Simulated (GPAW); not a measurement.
**Quasiparticle gap of Diamond (Fd-3m, 2 atoms a cell) in GPAW**

It takes space group Fd-3m (No. 227, cubic). The conventional cell has a = 3.567 Å, b = 3.567 Å, c = 3.567 Å, α = 90.00°, β = 90.00°, γ = 90.00°. C has 4 C at 1.54 Å nearest.

```yaml
method: DFT, LDA, plane waves, PAW (and 1 further level or step)
program: GPAW 26.7.0
settings_of_one_run: cutoff 600 eV, GPAW PAW setups 1.2.1 data release, 8×8×8 k-mesh, nbands 178
cost: 4 runs, 33 s in all on 8 MPI ranks of Intel Xeon 6975P-C (Granite Rapids), shared host (the runs of this entry)
notes: The cell and positions come from the Crystallography Open Database and are kept as given unless a step says otherwise. Bands and cutoff are finite, so the gap is not at the basis limit. The miss can reach some tenths of an eV and take either sign; the mesh is an error of its own.
lda_gap: 4.10 eV, indirect
g0w0_gap_on_the_mesh: 5.41 eV
gw_settings: 8×8×8 mesh, 78 bands, screening to 210 eV, Godby-Needs plasmon pole
known_limits: not at the basis limit
```

G0W0 moves the gap on the mesh from 4.10 eV to 5.41 eV (+1.31 eV), with Z of 0.83 and 0.84 at the edges. Only 2 of the mesh's irreducible points were corrected, so a valley elsewhere could overtake.

**FeS2 (Marcasite): G0W0 with GPAW, start to end**

The structure is orthorhombic, space group Pnnm (No. 58). The conventional cell has a = 4.440 Å, b = 5.390 Å, c = 3.370 Å, α = 90.00°, β = 90.00°, γ = 90.00°. Nearest to Fe lie 6 S at 2.21 to 2.24 Å. Nearest to S lie 3 Fe at 2.21 to 2.24 Å and 1 S at 2.25 Å. Farther neighbours and most contacts between anions are not listed.

```yaml
method: DFT, LDA, plane waves, PAW (and 1 further level or step)
program: GPAW 26.7.0
settings_of_one_run: cutoff 600 eV, GPAW PAW setups 1.2.1 data release, 4×4×4 k-mesh, nbands 141
cost: 4 runs, 2.2 min in all on 8 MPI ranks of Intel Xeon 6975P-C (Granite Rapids), shared host (the runs of this entry)
notes: The database entry behind the starting cell differs from later determinations by our own check (an axis about 0.6 % short against later determinations). This run has no spin polarisation, although Fe can carry a moment. The cell and positions come from the Crystallography Open Database and are kept as given unless a step says otherwise. Bands and cutoff are finite, so the gap is not at the basis limit. The miss can reach some tenths of an eV and take either sign; the mesh is an error of its own. The 4×4×4 mesh is coarse for this cell, which bears on the long-range parts of exchange and screening. The runs have no spin polarisation. For a closed low-spin shell that is the natural state; where a d or f shell is open it is a constraint, and the gap is then not the crystal’s own.
lda_gap: 0.71 eV, indirect
g0w0_gap_on_the_mesh: 1.25 eV
g0w0_gap_over_the_zone_rigid_shift: 1.20 eV
gw_settings: 4×4×4 mesh, 131 bands, screening to 80 eV, Godby-Needs plasmon pole
known_limits: not at the basis limit; no spin polarisation; d states lean on the start; coarse k mesh
```

G0W0 moves the gap on the mesh from 0.76 eV to 1.25 eV (+0.49 eV), with Z of 0.71 and 0.79 at the edges. The mesh misses the band edges by 0.05 eV in all; a rigid shift gives 1.20 eV for the zone.

[Paths, hosts, dates, memory and timing lines, banners, echoed tables and standing remarks are left out of the program output.]

[Logs are printed without paths, hosts, clocks, repeated set-up lines and the standing remarks that a program may print on its own settings, such as how far it seeks lower states.]

[Runs of the session that timed out or met a known fault of the program may be left out.]

[Hosts, paths, dates, database ids (printed as entryN), source tags and the programs' standing remarks are cut or masked in the printed files.]
